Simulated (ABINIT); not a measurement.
# BeTe (F-43m): a self-consistent loop beyond G0W0, cycle by cycle

How far does self-consistency move the gap of BeTe (F-43m)?

Main program and level: ABINIT 10.8.3; LDA and many-body steps on it, plane waves.

The database entry behind the starting cell differs from later determinations by our own check (an axis about 1.5 % short against later determinations), so it need not match the best structure at ambient conditions.

## 1. Set-up

The structure is cubic, space group F-43m (No. 216). The conventional cell has a = 5.540 Å, b = 5.540 Å, c = 5.540 Å, α = 90.00°, β = 90.00°, γ = 90.00°. Be has 4 Te at 2.40 Å nearest. Nearest to Te lie 4 Be at 2.40 Å. Farther neighbours and most contacts between anions are not listed.

The cell and positions come from the Crystallography Open Database and are kept as given unless a step says otherwise. Spin-orbit coupling is left out unless a step names it.

## 2. Empty states on the mesh, 4×4×4 mesh, 31 bands

This step: ABINIT 10.8.3; DFT, LDA, plane waves, norm-conserving pseudopotentials.

The sums over transitions need many empty states on a uniform mesh; this step solves for them.

Input file run.abi:

```
acell 3*1.0 Angstrom
rprim 
  0.000000000000 2.770000000000 2.770000000000
  2.770000000000 0.000000000000 2.770000000000
  2.770000000000 2.770000000000 -0.000000000000
ntypat 2
znucl 4 52
natom 2
typat 1 2
xred 
  0.000000000000 0.000000000000 0.000000000000
  0.250000000000 0.250000000000 0.250000000000
pp_dirpath "pseudos"
pseudos "Be.upf, Te.upf"
ecut 38
ngkpt 4 4 4
nshiftk 1
shiftk 0 0 0
kptopt 1
chksymbreak 0
iscf -2
irdden 1
istwfk *1
nband 31
nbdbuf 4
tolwfr 1e-09
nstep 60
prtvol 0
indata_prefix "in"
outdata_prefix "out"
tmpdata_prefix "tmp"
```

On the command line:

```bash
OMP_NUM_THREADS=1 mpirun -n 4 abinit run.abi > log
```

Numbers of over 12 decimals in the logs are rounded to 6 here.

The log of the run:

```text
.Version 10.8.3 of ABINIT. v10.8.2 released Aug 2026.

 Symmetries : space group F-4 3 m (#216); Bravais cF (face-center cubic)
[... echo of the input left out ...]
== DATASET  1 ==================================================================
-   mpi_nproc: 4, omp_nthreads: 1 (-1 if OMP is not activated)

--- !DatasetInfo
iteration_state: {dtset: 1, }
dimensions: {natom: 2, nkpt: 8, mband: 31, nsppol: 1, nspinor: 1, nspden: 1, mpw: 3250, }
cutoff_energies: {ecut:  38.0, pawecutdg:  -1.0, }
[...]
0.16453    0.16453    0.29684    0.29684    0.29684    0.31389    0.47521    0.55641
   0.55641    0.58561    0.58561    0.58561    0.72372    1.06470    1.06470    1.06470
   1.14236    1.14236    1.14236    1.22050    1.22050    1.22061    1.25161
 prteigrs : prtvol=0 or 1, do not print more k-points.

== END DATASET(S) ==============================================================
================================================================================

 -outvars: echo values of variables after computation  --------
            nband          31
             nkpt           8
          spgroup         216
 [... the other variables as echoed above ...]

 Calculation completed.
```

It took 5.9 s on 4 MPI ranks of Arm Neoverse V1, shared host; peak memory 0.27 GiB.

Numbers from this step:

* gap: 1.775 eV
* k of the valence top: 0, 0, 0
* k of the conduction bottom: 0.5, 0.5, 0
* least direct gap: 3.600 eV
* k points computed: 8
* lowest point of the top converged band, above the valence top: 21.82 eV

On this mesh the gap is 1.775 eV.

The density comes from a self-consistent run that is not shown.

## 3. Screening, 4×4×4 mesh, 27 bands, screening to 87.1 eV

The RPA dielectric matrix is built and inverted for each q.

This step: RPA screening on LDA, plane waves, norm-conserving pseudopotentials.

Edit run.abi of step 2 so:

```diff
@@ -20,10 +20,11 @@
 chksymbreak 0
-iscf -2
-irdden 1
 istwfk *1
-nband 31
-nbdbuf 4
-tolwfr 1e-09
-nstep 60
-prtvol 0
+occopt 1
+irdwfk 1
+optdriver 3
+nband 27
+ecuteps 3.2
+inclvkb 2
+awtr 1
+symchi 1
 indata_prefix "in"
```

The log of the run:

```text
.Version 10.8.3 of ABINIT. v10.8.2 released Aug 2026.

 Symmetries : space group F-4 3 m (#216); Bravais cF (face-center cubic)
[... echo of the input left out ...]
== DATASET  1 ==================================================================
-   mpi_nproc: 4, omp_nthreads: 1 (-1 if OMP is not activated)

--- !DatasetInfo
iteration_state: {dtset: 1, }
dimensions: {natom: 2, nkpt: 8, mband: 27, nsppol: 1, nspinor: 1, nspden: 1, mpw: 3250, }
cutoff_energies: {ecut:  38.0, pawecutdg:  -1.0, }
electrons: {nelect:   2.00000000E+01, charge:   0.00000000E+00, occopt:   1.00000000E+00, tsmear:   1.00000000E-02, }

 SCREENING: Calculation of the susceptibility and dielectric matrices

 Based on a program developped by R.W. Godby, V. Olevano, G. Onida, and L. Reining.
 Incorporated in ABINIT by V. Olevano, G.-M. Rignanese, and M. Torrent.
.Using double precision arithmetic ; gwpc =  8

[... cell and pseudopotentials left out ...]
--------------------------------------------------------------------------------

 ==== K-mesh for the wavefunctions ====
 Number of points in the irreducible wedge :     8
[... list of points left out ...]
 Together with 24 symmetry operations and time-reversal symmetry
 yields    64 points in the full Brillouin Zone.

 ==== Q-mesh for the screening function ====
 Number of points in the irreducible wedge :     8
[... list of points left out ...]
 Together with 24 symmetry operations and time-reversal symmetry
 yields    64 points in the full Brillouin Zone.

 setmesh: FFT mesh size selected  =    27x   27x   27
          total number of points  =        19683

 vcoul_init : cutoff-mode = AUXILIARY_FUNCTION
 q-points for optical limit:   1
     1)      0.000010    0.000020    0.000030

- screening: taking advantage of time-reversal symmetry
- Maximum band index for partially occupied states nbvw = 10
- Remaining bands to be divided among processors   nbcw = 17
- Number of bands treated by each node ~4

 Number of electrons calculated from density =   20.0000; Expected =   20.0000
 average of density, n =  0.069721
 r_s =    1.5072
 omega_plasma =   25.4705 [eV]

 calculating chi0 at frequencies [eV] :
  1    0.000000E+00    0.000000E+00
  2    0.000000E+00    2.547051E+01

--------------------------------------------------------------------------------
  q-point number  1        q = ( 0.000000, 0.000000, 0.000000) [r.l.u.]
--------------------------------------------------------------------------------
[... chi0 elements left out ...]
 For q-point:  0.000010 0.000020 0.000030
  dielectric constant =   9.2801
  dielectric constant without local fields =  10.5641

  Average fulfillment of the sum rule on Im[epsilon] for q-point    1 :     28.75  [%]
[... wings left out ...]
  q-point number  2        q = ( 0.250000, 0.000000, 0.000000) [r.l.u.]
--------------------------------------------------------------------------------
[... chi0 elements left out ...]
  Average fulfillment of the sum rule on Im[epsilon] for q-point    2 :     48.56  [%]

 [... 6 further q-points ...]
```

Elapsed: 5 s, on 4 MPI ranks; peak memory 0.46 GiB; 20 s of CPU time.

This step gave:

```yaml
eps_infinity_with_local_fields_on_this_mesh_along_the_program_s_q_direction: 9.280
the_same_without_local_fields: 10.56
plasma_frequency: 25.47 eV
plane_waves_in_the_screening_matrix: 65
```

Local fields lower ε∞ by 12 %. On a Γ-centred mesh this coarse the value itself is usually too large, while a short band sum pulls it down.

## 4. G0W0

The self-energy is evaluated for the states that the input lists, and the levels follow from it, in one-shot runs by the linearised quasiparticle equation.

This step: G0W0 on LDA, plane waves, norm-conserving pseudopotentials.

Edit run.abi of step 3 so:

```diff
@@ -23,8 +23,17 @@
 irdwfk 1
-optdriver 3
+optdriver 4
 nband 27
+gwcalctyp 0
+ecutsigx 38
+symsigma 1
+nkptgw 2
+kptgw 
+  0.0000000000 0.0000000000 0.0000000000
+  0.5000000000 0.5000000000 0.0000000000
+bdgw 
+  8 13
+  9 12
 ecuteps 3.2
-inclvkb 2
-awtr 1
-symchi 1
+irdscr 1
+ppmodel 1
 indata_prefix "in"
```

The log of the run:

```text
.Version 10.8.3 of ABINIT. v10.8.2 released Aug 2026.

 Symmetries : space group F-4 3 m (#216); Bravais cF (face-center cubic)
[... echo of the input left out ...]
== DATASET  1 ==================================================================
-   mpi_nproc: 4, omp_nthreads: 1 (-1 if OMP is not activated)

--- !DatasetInfo
iteration_state: {dtset: 1, }
dimensions: {natom: 2, nkpt: 8, mband: 27, nsppol: 1, nspinor: 1, nspden: 1, mpw: 3250, }
cutoff_energies: {ecut:  38.0, pawecutdg:  -1.0, }
electrons: {nelect:   2.00000000E+01, charge:   0.00000000E+00, occopt:   1.00000000E+00, tsmear:   1.00000000E-02, }

 SIGMA: Calculation of the GW corrections

 Based on a program developped by R.W. Godby, V. Olevano, G. Onida, and L. Reining.
 Incorporated in ABINIT by V. Olevano, G.-M. Rignanese, and M. Torrent.
.Using double precision arithmetic ; gwpc =  8

[... cell and pseudopotentials left out ...]
--------------------------------------------------------------------------------

 ==== K-mesh for the wavefunctions ====
 Number of points in the irreducible wedge :     8
[... list of points left out ...]
 Together with 24 symmetry operations and time-reversal symmetry
 yields    64 points in the full Brillouin Zone.

 ==== Q-mesh for screening function ====
 Number of points in the irreducible wedge :     8
[... list of points left out ...]
 Together with 24 symmetry operations and time-reversal symmetry
 yields    64 points in the full Brillouin Zone.

 vcoul_init : cutoff-mode = AUXILIARY_FUNCTION
 q-points for optical limit:   1
     1)      0.000010    0.000020    0.000030
 setmesh: FFT mesh size selected  =    45x   45x   45
          total number of points  =        91125

 Number of electrons calculated from density =   20.0000; Expected =   20.0000
 average of density, n =  0.069721
 r_s =    1.5072
 omega_plasma =   25.4705 [eV]

 === KS Band Gaps ===
  >>>> For spin  1
   Minimum direct gap =   3.6005 [eV], located at k-point      :   0.0000  0.0000  0.0000
   Fundamental gap    =   1.7748 [eV], Top of valence bands at :   0.0000  0.0000  0.0000
                                       Bottom of conduction at :   0.5000  0.5000  0.0000
 SIGMA fundamental parameters:
 PLASMON POLE MODEL  1
 number of plane-waves for SigmaX                 3143
 number of plane-waves for SigmaC and W             65
 number of plane-waves for wavefunctions          3143
 number of bands                                    27
 number of independent spin polarizations            1
 number of spinorial components                      1
 number of k-points in IBZ                           8
 number of q-points in IBZ                           8
 number of symmetry operations                      24
 number of k-points in BZ                           64
 number of q-points in BZ                           64
 number of frequencies for dSigma/dE                 9
 frequency step for dSigma/dE [eV]                0.25
 number of omega for Sigma on real axis              0
 max omega for Sigma on real axis  [eV]           0.00
 zcut for avoiding poles [eV]                     0.10

 EPSILON^-1 parameters (SCR file):
 dimension of the eps^-1 matrix on file             65
 dimension of the eps^-1 matrix used                65
 number of plane-waves for wavefunctions          3143
 number of bands                                    27
 number of q-points in IBZ                           8
 number of frequencies                               2
 number of real frequencies                          1
 number of imag frequencies                          1

 matrix elements of self-energy operator (all in [eV])

 Perturbative Calculation

--- !SelfEnergy_ee
iteration_state: {dtset: 1, }
kpoint     : [   0.000,    0.000,    0.000, ]
spin       : 1
KS_gap     :    3.600
QP_gap     :    5.196
Delta_QP_KS:    1.596
data: !SigmaeeData |
     Band     E0 <VxcDFT>   SigX SigC(E0)      Z dSigC/dE  Sig(E)    E-E0       E
        8   4.477 -12.924 -15.485   2.111   0.811  -0.233 -13.289  -0.364   4.113
        9   4.477 -12.924 -15.485   2.111   0.811  -0.233 -13.289  -0.364   4.113
       10   4.477 -12.924 -15.485   2.111   0.811  -0.233 -13.289  -0.364   4.113
       11   8.077 -10.658  -5.759  -3.374   0.807  -0.238  -9.427   1.232   9.309
       12   8.077 -10.658  -5.759  -3.374   0.807  -0.238  -9.427   1.232   9.309
       13   8.077 -10.658  -5.759  -3.374   0.807  -0.238  -9.427   1.232   9.309

--- !SelfEnergy_ee
iteration_state: {dtset: 1, }
kpoint     : [   0.500,    0.500,    0.000, ]
spin       : 1
KS_gap     :    4.592
QP_gap     :    5.959
Delta_QP_KS:    1.367
data: !SigmaeeData |
     Band     E0 <VxcDFT>   SigX SigC(E0)      Z dSigC/dE  Sig(E)    E-E0       E
        9   1.660 -11.681 -14.969   2.663   0.792  -0.263 -12.176  -0.495   1.166
       10   1.660 -11.681 -14.969   2.663   0.792  -0.263 -12.176  -0.495   1.166
       11   6.252  -9.265  -4.980  -3.221   0.820  -0.220  -8.393   0.872   7.124
       12   7.107  -9.984  -5.491  -3.244   0.814  -0.228  -8.968   1.017   8.123

== END DATASET(S) ==============================================================
================================================================================

 -outvars: echo values of variables after computation  --------
           etotal      0.0000000000E+00
            nband          27
             nkpt           8
          spgroup         216
 [... the other variables as echoed above ...]

 Calculation completed.
```

Elapsed: 3 s, on 4 MPI ranks; peak memory 0.16 GiB; 12 s of CPU time.

This step gave:

```
G0W0 gap on the points computed              : 3.011 eV
starting gap on the mesh                     : 1.775 eV
k of the valence top                         : 0, 0, 0
k of the conduction bottom                   : 0.5, 0.5, 0
Z at the valence top                         : 0.811
Z at the conduction bottom                   : 0.82
least direct G0W0 gap on the computed points : 5.196 eV
```

The gap on the mesh goes from 1.77 eV to 3.01 eV, a correction of +1.24 eV.

## 5. QSGW, cycle 1

This step: QSGW on LDA, plane waves, norm-conserving pseudopotentials.

Edit run.abi of step 4 so:

```diff
@@ -25,12 +25,24 @@
 nband 27
-gwcalctyp 0
+gwcalctyp 28
 ecutsigx 38
-symsigma 1
-nkptgw 2
+symsigma 0
+nkptgw 8
 kptgw 
   0.0000000000 0.0000000000 0.0000000000
+  0.2500000000 0.0000000000 0.0000000000
+  0.5000000000 0.0000000000 0.0000000000
+  0.2500000000 0.2500000000 0.0000000000
+  0.5000000000 0.2500000000 0.0000000000
+  -0.2500000000 0.2500000000 0.0000000000
   0.5000000000 0.5000000000 0.0000000000
+  -0.2500000000 0.5000000000 0.2500000000
 bdgw 
-  8 13
-  9 12
+  1 20
+  1 20
+  1 20
+  1 20
+  1 20
+  1 20
+  1 20
+  1 20
 ecuteps 3.2
@@ -38,2 +50,3 @@
 ppmodel 1
+rhoqpmix 0.3
 indata_prefix "in"
```

The log of the run:

```text
.Version 10.8.3 of ABINIT. v10.8.2 released Aug 2026.

 Symmetries : space group F-4 3 m (#216); Bravais cF (face-center cubic)
[... echo of the input left out ...]
== DATASET  1 ==================================================================
-   mpi_nproc: 4, omp_nthreads: 1 (-1 if OMP is not activated)

--- !DatasetInfo
iteration_state: {dtset: 1, }
dimensions: {natom: 2, nkpt: 8, mband: 27, nsppol: 1, nspinor: 1, nspden: 1, mpw: 3250, }
cutoff_energies: {ecut:  38.0, pawecutdg:  -1.0, }
electrons: {nelect:   2.00000000E+01, charge:   0.00000000E+00, occopt:   1.00000000E+00, tsmear:   1.00000000E-02, }

 SIGMA: Calculation of the GW corrections

 Based on a program developped by R.W. Godby, V. Olevano, G. Onida, and L. Reining.
 Incorporated in ABINIT by V. Olevano, G.-M. Rignanese, and M. Torrent.
.Using double precision arithmetic ; gwpc =  8

[... cell and pseudopotentials left out ...]
--------------------------------------------------------------------------------

 ==== K-mesh for the wavefunctions ====
 Number of points in the irreducible wedge :     8
[... list of points left out ...]
 Together with 24 symmetry operations and time-reversal symmetry
 yields    64 points in the full Brillouin Zone.

 ==== Q-mesh for screening function ====
 Number of points in the irreducible wedge :     8
[... list of points left out ...]
 Together with 24 symmetry operations and time-reversal symmetry
 yields    64 points in the full Brillouin Zone.

 vcoul_init : cutoff-mode = AUXILIARY_FUNCTION
 q-points for optical limit:   1
     1)      0.000010    0.000020    0.000030
 setmesh: FFT mesh size selected  =    45x   45x   45
          total number of points  =        91125

 Number of electrons calculated from density =   20.0000; Expected =   20.0000
[...]
QP_gap     :    6.281
Delta_QP_KS:    1.689
data: !SigmaeeData |
     Band     E_DFT   <VxcDFT>   E(N-1)  <Hhartree>   SigX  SigC[E(N-1)]    Z     dSigC/dE  Sig[E(N)]  DeltaE  E(N)_pert E(N)_diago
[...]
--- !SelfEnergy_ee
iteration_state: {dtset: 1, }
kpoint     : [  -0.250,    0.500,    0.250, ]
spin       : 1
KS_gap     :    8.704
QP_gap     :   10.281
Delta_QP_KS:    1.577
data: !SigmaeeData |
     Band     E_DFT   <VxcDFT>   E(N-1)  <Hhartree>   SigX  SigC[E(N-1)]    Z     dSigC/dE  Sig[E(N)]  DeltaE  E(N)_pert E(N)_diago
[...]
19    22.090    -9.150    22.090    31.240    -2.492    -5.196     1.000     0.000    -7.689     1.461    23.552    23.578
       20    22.141    -9.987    22.141    32.127    -3.064    -5.190     1.000     0.000    -8.255     1.732    23.873    23.947

 New Fermi energy :        2.088396E-01 Ha ,    5.682816E+00 eV
 New Exchange energy :    -1.004110E+01 Ha ,   -2.732323E+02 eV

 === QP Band Gaps ===
  >>>> For spin  1
   Minimum direct gap =   5.6431 [eV], located at k-point      :   0.0000  0.0000  0.0000
   Fundamental gap    =   3.3233 [eV], Top of valence bands at :   0.0000  0.0000  0.0000
                                       Bottom of conduction at :   0.5000  0.5000  0.0000

 writing QP data on file : out_QPS

 Convergence of QP corrections
 >>>>> For spin  1 <<<<<
.  kptgw no:  1; Maximum DeltaE = ( -10.762   0.000) for band index:  1
.  kptgw no:  2; Maximum DeltaE = ( -10.762   0.000) for band index:  1
.  kptgw no:  3; Maximum DeltaE = ( -10.763   0.000) for band index:  1
[...]
.  kptgw no:  7; Maximum DeltaE = ( -10.763  -0.000) for band index:  1
.  kptgw no:  8; Maximum DeltaE = ( -10.763  -0.000) for band index:  1

== END DATASET(S) ==============================================================
================================================================================

 -outvars: echo values of variables after computation  --------
           etotal      0.0000000000E+00
            nband          27
             nkpt           8
          spgroup         216
 [... the other variables as echoed above ...]

 Calculation completed.
```

Wall time 63 s (4 MPI ranks); peak memory 1.4 GiB.

Numbers from this step:

| Item | Value |
| --- | --- |
| quasiparticle gap on the mesh | 3.323 eV |
| gap of the density functional on the mesh | 1.775 eV |
| k of the valence top | 0, 0, 0 |
| k of the conduction bottom | 0.5, 0.5, 0 |
| Z at the valence top | 1 |
| Z at the conduction bottom | 1 |
| least direct quasiparticle gap on the computed points | 5.643 eV |

Against G0W0 in ABINIT (4×4×4 mesh, 27 bands, screening to 87.1 eV, Godby-Needs plasmon pole), the gap moves by +0.312 eV.

[end of part 1 of 3]

[Paths, hosts, dates, memory and timing lines, banners, echoed tables and standing remarks are left out of the program output.]

[Logs are printed without paths, hosts, clocks, repeated set-up lines and the standing remarks that a program may print on its own settings, such as how far it seeks lower states.]

[Runs of the session that timed out or met a known fault of the program may be left out.]

[Hosts, paths, dates, database ids (printed as entryN), source tags and the programs' standing remarks are cut or masked in the printed files.]

[G0W0 gaps are taken among the corrected bands and points alone; a level outside them can change the order at an edge.]

[Where the unnamed code stands beside ABINIT at settings called matched, ABINIT's density can come from a denser mesh and the files from another edition; pairs whose starting gaps differed by over 0.03 eV were left out, so agreement reads better than it is.]
